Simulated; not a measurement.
# KPF6 (R-3): V_F, q = 0

Wanted: the geometry of V_F at charge 0 in KPF6 (R-3), and the states that it brings. We take a cell of 64 host atoms with 1 F taken out.

Method: plane-wave PAW DFT, PBEsol; relaxation and single points of a defect supercell.

### 1. The structure

The cell holds 63 atoms: 8 K, 8 P and 47 F. Cell: a = 9.665 Å, b = 9.665 Å, c = 9.665 Å, α = 98.2°, β = 98.2°, γ = 98.2°. It derives from KPF6 (space group R-3). Nearest the centre at fractional (0.624, 0.463, 0.613): P57 at 1.63 Å, F32 at 2.29 Å, F51 at 2.29 Å, F14 at 2.31 Å, F37 at 2.31 Å, K41 at 2.91 Å, K56 at 2.91 Å, F44 at 2.94 Å.

Structure file:

```xyz
63
Lattice="7.3059 4.2181 4.7174 -7.3059 4.2181 4.7174 0.0000 -8.4361 4.7174" Properties=species:S:1:pos:R:3 pbc="T T T"
K     0.0000    0.0000    3.5380
P     0.0000    0.0000    0.0000
F    -2.4695    1.5192    3.3042
F    -0.0809   -2.8983    3.3042
F    -2.5505   -1.3791    3.7719
F     0.0809    2.8983    3.7719
F     2.4695   -1.5192    3.7719
F     2.5505    1.3791    3.3042
K     0.0000   -4.2181    5.8967
P     0.0000   -4.2181    2.3587
F    -2.4695   -2.6988    5.6629
F    -0.0809   -7.1163    5.6629
F    -2.5505   -5.5971    6.1306
F     0.0809   -1.3198    6.1306
F     2.4695   -5.7373    6.1306
F     2.5505   -2.8390    5.6629
K    -3.6529    2.1090    5.8967
P    -3.6529    2.1090    2.3587
F    -6.1225    3.6283    5.6629
F    -3.7339   -0.7893    5.6629
F    -6.2034    0.7300    6.1306
F    -3.5720    5.0073    6.1306
F    -1.1834    0.5898    6.1306
F    -1.1025    3.4881    5.6629
K    -3.6529   -2.1090    8.2554
P    -3.6529   -2.1090    4.7174
F    -6.1225   -0.5898    8.0216
F    -3.7339   -5.0073    8.0216
F    -6.2034   -3.4881    8.4893
F    -3.5720    0.7893    8.4893
F    -1.1834   -3.6283    8.4893
F    -1.1025   -0.7300    8.0216
K     3.6529    2.1090    5.8967
P     3.6529    2.1090    2.3587
F     1.1834    3.6283    5.6629
F     3.5720   -0.7893    5.6629
F     1.1025    0.7300    6.1306
F     3.7339    5.0073    6.1306
F     6.1225    0.5898    6.1306
F     6.2034    3.4881    5.6629
K     3.6529   -2.1090    8.2554
P     3.6529   -2.1090    4.7174
F     3.5720   -5.0073    8.0216
F     1.1025   -3.4881    8.4893
F     3.7339    0.7893    8.4893
F     6.1225   -3.6283    8.4893
F     6.2034   -0.7300    8.0216
K     0.0000    4.2181    8.2554
P     0.0000    4.2181    4.7174
F    -2.4695    5.7373    8.0216
F    -0.0809    1.3198    8.0216
F    -2.5505    2.8390    8.4893
F     0.0809    7.1163    8.4893
F     2.4695    2.6988    8.4893
F     2.5505    5.5971    8.0216
K     0.0000    0.0000   10.6141
P     0.0000    0.0000    7.0761
F    -2.4695    1.5192   10.3803
F    -0.0809   -2.8983   10.3803
F    -2.5505   -1.3791   10.8480
F     0.0809    2.8983   10.8480
F     2.4695   -1.5192   10.8480
F     2.5505    1.3791   10.3803
```

The host's dielectric constants go in as inputs: (1.88, 1.88, 1.92) for the electrons alone, (7.64, 7.64, 5.17) with the ions, from a response run on this crystal (DFPT, PBEsol) at that run's own cell.

The cell's shortest repeat is 9.7 Å.

Spin is on, and the cell's moment is fixed at 1 μB.

### 2. Geometry, PBEsol

Each atom starts 0.05 Å or so off its site in a random direction. Forces are taken at the zone centre alone. The electron count is odd, so at least one spin is unpaired; this run locks the moment at 1 μB.

Contents of q0_M1.relax_smeared/input.yaml:

```yaml
crystal:
  lattice:
    - [3.6529428, 2.10902751, 2.35869569]
    - [-3.6529428, 2.10902751, 2.35869569]
    - [0.0, -4.21805502, 2.35869569]
  atoms:
    - { symbol: K, position: [0.5, 0.5, 0.5] }
    - { symbol: P, position: [0.0, 0.0, 0.0] }
    - { symbol: F, position: [0.24899505, 0.92503078, 0.2268398] }
    - { symbol: F, position: [0.2268398, 0.24899505, 0.92503078] }
    - { symbol: F, position: [0.07496922, 0.7731602, 0.75100495] }
    - { symbol: F, position: [0.7731602, 0.75100495, 0.07496922] }
    - { symbol: F, position: [0.75100495, 0.07496922, 0.7731602] }
    - { symbol: F, position: [0.92503078, 0.2268398, 0.24899505] }
  supercell: [2, 2, 2]
  defects: [{ vacancy: 42 }]
basis:
  ecutwfc: 340
  xc_grid: 2
hamiltonian:
  xc: pbesol
kpoints:
  mp_grid: { grid: [1, 1, 1] }
magnetization:
  spin_polarized: true
  initial_magnetization: 1
  spin_locking: { lock_magnetization: hard }
scf:
  occupations: { method: fermi_dirac, width: 0.01 }
  max_iter: 80
output:
  forces: true
  charged_corrections: { epsilon: [1.88, 1.88, 1.92], static_epsilon: [7.64, 7.64, 5.17] }
relax:
  f_tol: 0.01
  max_steps: 80
  random_displacement: { amplitude: 0.05, seed: 7 }
checkpoint:
  write: "../q0_M1.relax_smeared.run"
  compress: false
  write_wavefunctions: true
  write_every: 100000
```

Launch:

```console
> dft run input.yaml --threads 4 --pin off --max-ram 7536MiB --backend cpu --events-out ev --progress --plain --runs-dir out
```

Numbers of over 12 decimals in the logs are rounded to 6 here.

What it wrote:

```text
[... repeated set-up lines and file paths are left out, and long positions are rounded to six places ...]
Warning: basis.ecutwfc = 340 eV is below the records' recommended 420 eV, and the density's cutoff is lower with it unless basis.ecutrho_ratio is high enough to keep the records' density cutoff: compare with a run at a higher cutoff
Engine: dft, x86_64-unknown-linux-gnu
Pseudopotentials: kind: paw
Pseudopotential: K, paw, valence charge 9, recommended cutoff 420 eV (normal), K.paw
Pseudopotential: P, paw, valence charge 5, recommended cutoff 420 eV (normal), P.paw
Pseudopotential: F, paw, valence charge 7, recommended cutoff 420 eV (normal), F.paw
Functional definition: PBEsol
  exchange = pbesol_x
  correlation = pbesol_c
Crystal: 63 atoms, lattice volume = 872.245 Å³
Basis set: ecut = 340 eV, 12393 PW (Γ), exchange–correlation on 120×120×120 points (8 copies of the dense FFT grid, shifted against one another)
Bands: 284, of which v1, the nominal top of the filled ones, is band 221 counted from 1 (220 counted from 0)
Symmetry: 1 space group operations
k-points: 1
Non-local potential: K, projectors of the file, l = 0: 3, l = 1: 2, l = 2: 2
Non-local potential: P, projectors of the file, l = 0: 2, l = 1: 2, l = 2: 2
Non-local potential: F, projectors of the file, l = 0: 2, l = 1: 2, l = 2: 1
PAW form: soft (Blöchl's): semilocal exchange-correlation on the pseudo side does not see the compensation charge
PAW frozen core: K, regenerated for the run's functional, and the local potential with it (the file was generated under x = pbe(κ = 0.804, μ = 0.219515), c = pbe(β = 0.066725))
PAW frozen core: P, regenerated for the run's functional, and the local potential with it (the file was generated under x = pbe(κ = 0.804, μ = 0.219515), c = pbe(β = 0.066725))
PAW frozen core: F, regenerated for the run's functional, and the local potential with it (the file was generated under x = pbe(κ = 0.804, μ = 0.219515), c = pbe(β = 0.066725))
PAW one-centre angular grid: K, 110 points (default); XC on 64 Gauss nodes
PAW one-centre angular grid: P, 110 points (default); XC on 64 Gauss nodes
PAW one-centre angular grid: F, 110 points (default); XC on 64 Gauss nodes
Initial density: superposition of atomic densities (chi_scale 0.1, normalization cell, long waves kept (reshape's long-wave potential 0.17 eV rms))
Starting moments: Σ|m| = 1 μB on 63 of 63 sites
Initial wavefunctions: pseudopotential atomic-orbital guess
Functional: x = pbesol(κ = 0.804, μ = 0.123457), c = pbesol(β = 0.046)
SCF iter   1: F=—  HF=-55734.468635 eV  |F-HF|=—  |Δ(HF+E_count)|=         —  Δρ=3.69e-2 (↑3.65e-2 ↓3.69e-2)  dr2=6.19e1  dr2_m=2.21e-1  M=1.000 μB ∫|m|=1.047 μB  β_m=0.30  ethr=3.10e-3  ⟨swp⟩=9.0  Hψ=3035  notcnv=0  defer=26
preconditioner: auto → Resta (q_TF=auto, 2.435 Å⁻¹)  ε∞=3.6  [insulator: Δε(μ)=2.466 eV  Ē_g=15.860 eV  σ=0.010 eV  W_gap=1.00  n_scr=212 (ndim 8)  ℏωp=25.5 eV  f_vac=0.080  D(μ)=0.00/eV (n_scr^D=0)  ε∞_Penn≈3.6]
spin=Collinear: Resta preconditioning applied to the charge; magnetization (m = ρ↑ − ρ↓) channel mixes plain (no charge-response kernel on spin).
SCF iter   2: F=—  HF=-55720.600976 eV  |F-HF|=—  |Δ(HF+E_count)|=    1.39e1  Δρ=2.53e-2 (↑2.51e-2 ↓2.53e-2)  dr2=3.12e1  dr2_m=1.46e-1  M=1.000 μB ∫|m|=1.045 μB  β_m=0.64  ethr=3.10e-3  ⟨swp⟩=3.0  Hψ=1113  notcnv=0  defer=118
SCF iter   3: F=—  HF=-55706.274695 eV  |F-HF|=—  |Δ(HF+E_count)|=    1.43e1  Δρ=5.46e-3 (↑5.46e-3 ↓5.42e-3)  dr2=1.52e0  dr2_m=1.52e-3  M=1.000 μB ∫|m|=1.041 μB  β_m=0.81  ethr=3.10e-3  ⟨swp⟩=5.0  Hψ=1602  notcnv=0  defer=110
SCF iter   4: F=—  HF=-55705.783329 eV  |F-HF|=—  |Δ(HF+E_count)|=   4.91e-1  Δρ=4.23e-3 (↑4.21e-3 ↓4.23e-3)  dr2=3.90e-1  dr2_m=2.19e-4  M=1.000 μB ∫|m|=1.041 μB  β_m=0.75  ethr=3.46e-4  ⟨swp⟩=5.5  Hψ=917  notcnv=0  defer=110
SCF iter   5: F=—  HF=-55705.680728 eV  |F-HF|=—  |Δ(HF+E_count)|=   1.03e-1  Δρ=7.76e-4 (↑7.75e-4 ↓7.76e-4)  dr2=1.77e-2  dr2_m=1.99e-5  M=1.000 μB ∫|m|=1.041 μB  β_m=0.83  ethr=8.83e-5  ⟨swp⟩=3.0  Hψ=1003  notcnv=0  defer=110
SCF iter   6: F=—  HF=-55705.690449 eV  |F-HF|=—  |Δ(HF+E_count)|=   9.72e-3  Δρ=3.33e-4 (↑3.20e-4 ↓3.33e-4)  dr2=2.82e-3  dr2_m=5.02e-6  M=1.000 μB ∫|m|=1.040 μB  β_m=0.85  ethr=4.02e-6  ⟨swp⟩=3.5  Hψ=1056  notcnv=0  defer=110
SCF iter   7: F=—  HF=-55705.691913 eV  |F-HF|=—  |Δ(HF+E_count)|=   1.46e-3  Δρ=2.16e-4 (↑2.14e-4 ↓2.16e-4)  dr2=9.89e-4  dr2_m=2.01e-6  M=1.000 μB ∫|m|=1.040 μB  β_m=0.72  ethr=6.39e-7  ⟨swp⟩=3.0  Hψ=948  notcnv=0  defer=110
SCF iter   8: F=—  HF=-55705.691580 eV  |F-HF|=—  |Δ(HF+E_count)|=   3.34e-4  Δρ=4.11e-5 (↑4.11e-5 ↓3.97e-5)  dr2=5.03e-5  dr2_m=3.35e-7  M=1.000 μB ∫|m|=1.040 μB  β_m=0.86  ethr=2.24e-7  ⟨swp⟩=2.5  Hψ=911  notcnv=0  defer=110
SCF iter   9: F=—  HF=-55705.691632 eV  |F-HF|=—  |Δ(HF+E_count)|=   5.27e-5  Δρ=1.76e-5 (↑1.71e-5 ↓1.76e-5)  dr2=7.42e-6  dr2_m=1.19e-8  M=1.000 μB ∫|m|=1.040 μB  β_m=0.81  ethr=1.14e-8  ⟨swp⟩=2.5  Hψ=870  notcnv=0  defer=110
SCF iter  10: F=-55705.691631 eV  HF=-55705.691632 eV  |F-HF|=8.45e-7  |Δ(HF+E_count)|=   2.57e-8  Δρ=8.17e-6 (↑7.65e-6 ↓8.17e-6)  dr2=1.75e-6  dr2_m=3.24e-9  M=1.000 μB ∫|m|=1.040 μB  ethr=5.67e-10  ⟨swp⟩=5.0  Hψ=1670  notcnv=0
SCF 1 converged in 10 iterations: F = -55705.691631 eV  dr2 = 1.75e-6
  greatest PAW one-centre occupation: 0.986 electrons in one spin orbital (limit 2), on the K atom at site 55 (counted from 0), in its partial waves of l = 0
relax step   1: F+E_penalty+E_count = -55705.69163139 eV  Δ(F+E_penalty+E_count) = +0.000e0 eV  max|allowed force component| = 3.058e0 eV/Å  Δτ_max = 0.0000 Å  (10 SCF iters, dr2 threshold 2.50e-6 eV, accepted)
[... the SCF cycles and remarks between the steps are left out from here to the last step ...]
relax step   2: F+E_penalty+E_count = -55706.39883983 eV  Δ(F+E_penalty+E_count) = -7.072e-1 eV  max|allowed force component| = 2.074e0 eV/Å  Δτ_max = 0.1933 Å  (7 SCF iters, dr2 threshold 1.00e-4 eV, accepted)
relax step   3: F+E_penalty+E_count = -55706.88692191 eV  Δ(F+E_penalty+E_count) = -4.881e-1 eV  max|allowed force component| = 7.704e-1 eV/Å  Δτ_max = 0.1063 Å  (6 SCF iters, dr2 threshold 1.00e-4 eV, accepted)
relax step   4: F+E_penalty+E_count = -55706.96442517 eV  Δ(F+E_penalty+E_count) = -7.750e-2 eV  max|allowed force component| = 1.390e-1 eV/Å  Δτ_max = 0.2000 Å  (7 SCF iters, dr2 threshold 8.19e-5 eV, accepted)
relax step   5: F+E_penalty+E_count = -55706.98778754 eV  Δ(F+E_penalty+E_count) = -2.336e-2 eV  max|allowed force component| = 1.717e-1 eV/Å  Δτ_max = 0.1268 Å  (8 SCF iters, dr2 threshold 1.21e-6 eV, accepted)
relax step   6: F+E_penalty+E_count = -55706.99402723 eV  Δ(F+E_penalty+E_count) = -6.240e-3 eV  max|allowed force component| = 4.149e-2 eV/Å  Δτ_max = 0.0351 Å  (7 SCF iters, dr2 threshold 1.84e-6 eV, accepted)
relax step   7: F+E_penalty+E_count = -55706.99469731 eV  Δ(F+E_penalty+E_count) = -6.701e-4 eV  max|allowed force component| = 2.261e-2 eV/Å  Δτ_max = 0.0128 Å  (7 SCF iters, dr2 threshold 1.08e-7 eV, accepted)
relax step   8: F+E_penalty+E_count = -55706.99490783 eV  Δ(F+E_penalty+E_count) = -2.105e-4 eV  max|allowed force component| = 1.433e-2 eV/Å  Δτ_max = 0.0101 Å  (6 SCF iters, accepted)
relax step   9: F+E_penalty+E_count = -55706.99498008 eV  Δ(F+E_penalty+E_count) = -7.225e-5 eV  max|allowed force component| = 1.092e-2 eV/Å  Δτ_max = 0.0087 Å  (6 SCF iters, accepted)
SCF iter   1: F=—  HF=-55706.995254 eV  |F-HF|=—  |Δ(HF+E_count)|=         —  Δρ=4.60e-4 (↑4.53e-4 ↓4.60e-4)  dr2=1.30e-3  dr2_m=2.94e-5  M=1.000 μB ∫|m|=1.048 μB  β_m=0.30  ethr=2.42e-6  ⟨swp⟩=6.0  Hψ=1792  notcnv=0  defer=110
SCF iter   2: F=—  HF=-55706.995208 eV  |F-HF|=—  |Δ(HF+E_count)|=   4.55e-5  Δρ=3.17e-4 (↑3.12e-4 ↓3.17e-4)  dr2=5.77e-4  dr2_m=1.52e-5  M=1.000 μB ∫|m|=1.048 μB  β_m=0.60  ethr=2.94e-7  ⟨swp⟩=1.5  Hψ=655  notcnv=0  defer=110
SCF iter   3: F=—  HF=-55706.995231 eV  |F-HF|=—  |Δ(HF+E_count)|=   2.29e-5  Δρ=2.99e-5 (↑2.98e-5 ↓2.99e-5)  dr2=9.02e-6  dr2_m=2.45e-7  M=1.000 μB ∫|m|=1.048 μB  β_m=0.67  ethr=1.31e-7  ⟨swp⟩=2.0  Hψ=792  notcnv=0  defer=110
SCF iter   4: F=—  HF=-55706.994996 eV  |F-HF|=—  |Δ(HF+E_count)|=   2.35e-4  Δρ=8.54e-6 (↑8.47e-6 ↓8.54e-6)  dr2=1.53e-6  dr2_m=8.90e-9  M=1.000 μB ∫|m|=1.048 μB  β_m=0.64  ethr=2.05e-9  ⟨swp⟩=2.5  Hψ=885  notcnv=0  defer=110
SCF iter   5: F=—  HF=-55706.994996 eV  |F-HF|=—  |Δ(HF+E_count)|=   1.31e-7  Δρ=3.01e-6 (↑2.99e-6 ↓3.01e-6)  dr2=2.06e-7  dr2_m=1.12e-9  M=1.000 μB ∫|m|=1.048 μB  β_m=0.72  ethr=3.46e-10  ⟨swp⟩=2.5  Hψ=909  notcnv=0  defer=110
SCF iter   6: F=-55706.994996 eV  HF=-55706.994996 eV  |F-HF|=9.34e-9  |Δ(HF+E_count)|=   4.00e-8  Δρ=1.08e-6 (↑9.95e-7 ↓1.08e-6)  dr2=3.48e-8  dr2_m=1.23e-10  M=1.000 μB ∫|m|=1.048 μB  ethr=2.27e-11  ⟨swp⟩=4.5  Hψ=1534  notcnv=0
SCF 10 converged in 6 iterations: F = -55706.994996 eV  dr2 = 3.48e-8
relax step  10: F+E_penalty+E_count = -55706.99499563 eV  Δ(F+E_penalty+E_count) = -1.555e-5 eV  max|allowed force component| = 5.569e-3 eV/Å  Δτ_max = 0.0066 Å  (6 SCF iters, accepted)
NSCF: frozen V_eff on 1 k-points
the band table was solved once a step of the walk had ended and its energy, with any forces and stress, was formed, with the checks that follow a solve (2357 applications of the Hamiltonian). They found nothing against the state; [...]
SCF converged after 6 iterations
Stability checked in part: among states of this total moment the steps that led to this state did not find it unstable. No probe was made; neither looks for a lower state of another moment (fixed_total_moment; see scf.lower_state_search)
Magnetization: 1.0000 μB (221.0000 up, 220.0000 down)
Absolute magnetization: 1.0556 μB (∫|ρ↑−ρ↓|, with the PAW one-centre terms)
Spin contamination: 0.0014 ħ² per cell (⟨S²⟩ above its minimum at these occupations)
Per-site moments (μB) at R_I (Å): [(0.000562844, 1.164380), (1.9879023187762193e-5, 0.669593), (1.0516624406617085e-5, 0.671908), [... 60 left out ...]
Free energy (F): -55706.994996 eV
Harris-Foulkes:  -55706.994996 eV  (|F-HF|=9.34e-9)
Internal energy: -55706.994996 eV  (E = F + TS)
E sigma→0 (E₀):  -55706.994996 eV
Fermi energy:    5.043504 (↑ 5.983949, ↓ 3.132920) eV
--- Per-component energies (eV) ---
  E_band       = -3466.668920
  E_kinetic    = 12504.444372
  E_local      = -37782.202892  (includes V_loc(G=0)·N_el)
  E_nonlocal   = 3709.785983
  E_hartree    = 14044.949039
  E_xc         = -5295.234627
  E_vxc        = -6618.606690  (∫ρ·V_xc dr)
  E_paw        = -19606.566605  (= ΣΔE_a)
  E_vpaw       = -3370.258706  (= ΣTr[D̂ρ^β])
  E_aug_tail   = 0.271055  (compensation charges beyond the density's cutoff)
  E_ewald      = -23285.667973
  E_core_change = 3.226654  (= ΣΔE_core)
  E_smearing   = -0.000000  (= −TS)
  E_closure    = -0.000000  (closes the sum)
  Σ components = -55706.994996   (vs F -55706.994996, Δ=0.00e0)
--- Forces (eV/Å), atoms counted from 1 ---
  atom   1  K      0.00169843     0.00091412     0.00259047
  atom   2  P     -0.00557023     0.00108479    -0.00501494
  [... 11 atoms left out ...]
  atom  14  F     -0.00208059    -0.00083081    -0.00067488
  [... 17 atoms left out ...]
  atom  32  F     -0.00017293     0.00005014     0.00079153
  [... 4 atoms left out ...]
  atom  37  F      0.00061240     0.00122474    -0.00042991
  [... 3 atoms left out ...]
  atom  41  K     -0.00047215    -0.00112925    -0.00295172
  [... 2 atoms left out ...]
  atom  44  F     -0.00086424     0.00051643    -0.00068451
  atom  45  F     -0.00010231     0.00122598     0.00124438
  [... 5 atoms left out ...]
  atom  51  F     -0.00095077     0.00033602     0.00072448
  [... 4 atoms left out ...]
  atom  56  K     -0.00173067    -0.00037444    -0.00220958
  atom  57  P      0.00294397    -0.00031226    -0.00013576
  [... 4 atoms left out ...]
  atom  62  F      0.00105915    -0.00002714    -0.00041773
  [... 1 atom left out ...]
  max |Σ_I F_I| component: 5.21e-5 eV/Å
--- Band table (eV) ---
  k-point 0 ↑: bands = ["-25.2323", "-25.1773", "-25.1314", "-25.1249", [... 276 left out ...] "13.1950", "13.2124", "13.2150", "13.2418"]
  k-point 0 ↓: bands = ["-25.2316", "-25.1772", "-25.1306", "-25.1241", [... 276 left out ...] "13.1980", "13.2167", "13.2173", "13.2456"]
--- Relaxed structure (10 steps of the walk, 10 accepted, 0 SCFs on fresh bases) ---
  F+E_penalty+E_count = -55706.99499563 eV   max|allowed force component| = 5.569e-3 eV/Å
  atoms:
    - { symbol: K, position: [0.248756, 0.248852, 0.248763] }
    - { symbol: P, position: [0.000663, -0.003552, 0.000992] }
    [... 11 atoms left out ...]
    - { symbol: F, position: [0.373105, 0.373384, 0.529222] }
    [... 17 atoms left out ...]
    - { symbol: F, position: [0.468636, 0.611595, 0.634540] }
    [... 4 atoms left out ...]
    - { symbol: F, position: [0.528858, 0.385234, 0.362772] }
    [... 3 atoms left out ...]
    - { symbol: K, position: [0.757592, 0.239862, 0.758792] }
    [... 2 atoms left out ...]
    - { symbol: F, position: [0.542492, 0.393640, 0.863955] }
    - { symbol: F, position: [0.872211, 0.382258, 0.540812] }
    [... 5 atoms left out ...]
    - { symbol: F, position: [0.623756, 0.623456, 0.468761] }
    [... 4 atoms left out ...]
    - { symbol: K, position: [0.747562, 0.753985, 0.749205] }
    - { symbol: P, position: [0.497251, 0.498969, 0.497585] }
    [... 4 atoms left out ...]
    - { symbol: F, position: [0.876574, 0.530360, 0.888313] }
    [... 1 atom left out ...]
```

Wall time 34 s (4 threads of Intel Xeon 6975P-C (Granite Rapids), shared host); peak memory 1.5 GiB.

Relaxation path:

| step | energy less that of the first step (eV) | largest force component (eV/Å) |
| --- | --- | --- |
| 1 | 0.0000 | 3.0584 |
| 2 | -0.7072 | 2.0742 |
| 3 | -1.1953 | 0.7704 |
| 4 | -1.2728 | 0.1390 |
| 5 | -1.2962 | 0.1717 |
| 6 | -1.3024 | 0.0415 |
| 7 | -1.3031 | 0.0226 |
| 8 | -1.3033 | 0.0143 |
| 9 | -1.3033 | 0.0109 |
| 10 | -1.3034 | 0.0056 |

The atoms that moved most (Å, from the sites as typed, ahead of the random displacement, the mean shift of all atoms taken out):

| atom | dx | dy | dz | length |
| --- | --- | --- | --- | --- |
| F45 | -0.159 | -0.054 | -0.019 | 0.169 |
| F44 | -0.019 | 0.154 | 0.004 | 0.156 |
| K41 | 0.125 | -0.079 | 0.031 | 0.151 |
| F14 | -0.087 | 0.010 | -0.111 | 0.142 |
| F23 | -0.078 | 0.042 | 0.110 | 0.141 |
| F11 | -0.074 | -0.111 | -0.043 | 0.141 |
| F37 | -0.057 | 0.071 | -0.106 | 0.140 |
| F6 | 0.093 | 0.096 | -0.038 | 0.139 |

The largest force component ends at 0.0056 eV/Å, within the tolerance of 0.01 eV/Å. The energy fell by 1.30 eV, counted from the randomly displaced start.

The atoms nearest to the centre after the run:

| atom | distance (Å) |
| --- | --- |
| P57 | 1.653 |
| F51 | 2.235 |
| F32 | 2.238 |
| F37 | 2.435 |
| F14 | 2.439 |
| F45 | 2.771 |
| F44 | 2.792 |
| K56 | 2.935 |

(Continued in part 2 of 2.)

[Logs are printed without paths, hosts, clocks, repeated set-up lines and the standing remarks that a program may print on its own settings, such as how far it seeks lower states.]

[Hosts, paths, dates, database ids (printed as entryN), source tags and the programs' standing remarks are cut or masked in the printed files.]

[A defect's name tells the site on which it was built; relaxed atoms can leave that site.]

[For some hosts the program warned that the k-mesh of the response run may be too coarse for force constants and the static dielectric constant; such warnings are not shown here.]
